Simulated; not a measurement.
System: EuGa4, space group I4/mmm.

Symmetry: I4/mmm, No. 139, tetragonal system. Conventional cell: a = 4.420 Å, b = 4.420 Å, c = 10.720 Å, α = 90.00°, β = 90.00°, γ = 90.00°. Nearest to Eu lie 16 Ga at 3.38 to 3.47 Å. Nearest to Ga lie 8 Ga at 2.61 to 3.13 Å and 4 Eu at 3.47 Å. Nearest to Ga lie 5 Ga at 2.57 to 2.61 Å and 4 Eu at 3.38 Å. Farther neighbours are not listed.

```
Eu Ga
1.0
    -2.21000    2.21000    5.36000
     4.42000   -4.42000   10.72000
     2.21000    2.21000   -5.36000
Eu Ga
2 8
Cartesian
  0.0000 0.0000 0.0000
  2.2100 -2.2100 5.3600
  0.0000 2.2100 2.6800
  2.2100 0.0000 8.0400
  2.2100 0.0000 2.6800
  4.4200 -2.2100 8.0400
  0.0000 0.0000 4.0736
  2.2100 -2.2100 9.4336
  0.0000 0.0000 6.6464
  2.2100 -2.2100 12.0064
```

Level of theory: PBEsol with U = 6 eV on Eu f; plane-wave spin-polarised DFT, collinear, default PAW files, self-consistent single point. Settings: cutoff 420 eV, 12×6×12 k-mesh, Fermi-Dirac occupations, smearing width 0.1 eV, search for lower states off, initial order antiferro q=(0,1/2,0) +-, supercell matrix ([1, 0, 0], [0, 2, 0], [0, 0, 1]), start orbitals atoms, PAW set soft 2, starting moments 7 -7 0 0 0 0 0 0 0 0 μB. Functional: PBEsol with U = 6 eV on Eu f. The cell is a database entry; whether it is the phase that this substance takes at low temperature was not checked, so the results belong to this structure alone. The program's own search for lower states was off in the run that this rests on. The 4f shell is half filled, so it carries no orbital moment to first order.

The database entry behind the starting cell differs from later determinations by our own check (about 0.5 % long), so it need not match the best structure at ambient conditions.

**Question.** What does the calculation give for the site moment?

By Hund's rule a half-filled 4f shell holds seven parallel spins, so Eu carries about 7 μB. Opposed moments of equal size cancel, so the cell has no net moment. Symmetry leaves 3 kinds of site among the 10 atoms, and equivalent atoms carry values of equal size. Of the site moment by atom, the largest in size is 6.95 μB, on Eu1.

Site moment by atom:

```
atom  site moment (μB)
 Eu1              6.95
 Eu2             -6.95
 Ga3              0.00
 Ga4              0.00
 Ga5              0.00
 Ga6              0.00
 Ga7              0.00
 Ga8              0.00
 Ga9              0.00
Ga10              0.00
```

The run (SCF, PBEsol+U, spin-polarised, EuGa4, 10 atoms, k-mesh 12×6×12, cutoff 420 eV) took 76 s on 4 threads of Intel Xeon 6975P-C (Granite Rapids), shared host.

[Logs and program files are shortened in this print: banners, set-up blocks, solver, clock and traceback lines can be left out without a mark of their own.]

[Logs are printed without paths, hosts, clocks, repeated set-up lines and the standing remarks that a program may print on its own settings, such as how far it seeks lower states.]

[Hosts, paths, dates, database ids (printed as entryN), source tags and the programs' standing remarks are cut or masked in the printed files.]

[Where a cell is said to come from a database of computed structures, the database is the Materials Project.]
